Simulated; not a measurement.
Computed results, one entry a study.

```
CrTeSe (model structure) sheet: optical absorption
1.0
     3.57634    0.00000    0.00000
    -1.78817    3.09720    0.00000
     0.00000    0.00000   29.70692
Te Se Cr
1 1 1
Direct
  0.00000 0.00000 0.26538
  0.66667 0.33333 0.37121
  0.33333 0.66667 0.32649
# method: DFT, PBE, plane-wave PAW, default files, scalar-relativistic, independent-particle optical response without local fields (and 2 further levels or steps)
# program: unnamed code
# settings of one run: response mesh 21×21×1, line width 0.15 eV, carrier damping 0.1 eV, cutoff 420 eV, Fermi-Dirac occupations, smearing width 0.05 eV, geometry relaxed, collinear spin, starting moments 0 0 3 μB
# cost: 3 runs, 2.3 min in all on 4 threads of Intel Xeon 6975P-C (Granite Rapids), shared host (the runs of this entry)
# notes: The run is spin-polarised, with a total moment of 2.43 μB a cell (absolute 3.22). Values taken over the cell’s volume include its vacuum. The program’s warnings: optics band completion, optics on partly filled bands and stability check not made. The Fermi-Dirac width of 0.05 eV acts as an electron temperature of 580 K in the carriers’ term. The carriers’ damping of 0.1 eV is typed, not computed; it shapes the response at the lowest energies. Spin-orbit coupling is left out although heavy atoms are present. The magnetic state comes from one start and need not be the lowest.
# gap on the path: 0 eV
# strongest absorbance peak: 7.25 eV
# peak absorbance: 13.3 %
```

[Logs are printed without paths, hosts, clocks, repeated set-up lines and the standing remarks that a program may print on its own settings, such as how far it seeks lower states.]

[Hosts, paths, dates, database ids (printed as entryN), source tags and the programs' standing remarks are cut or masked in the printed files.]
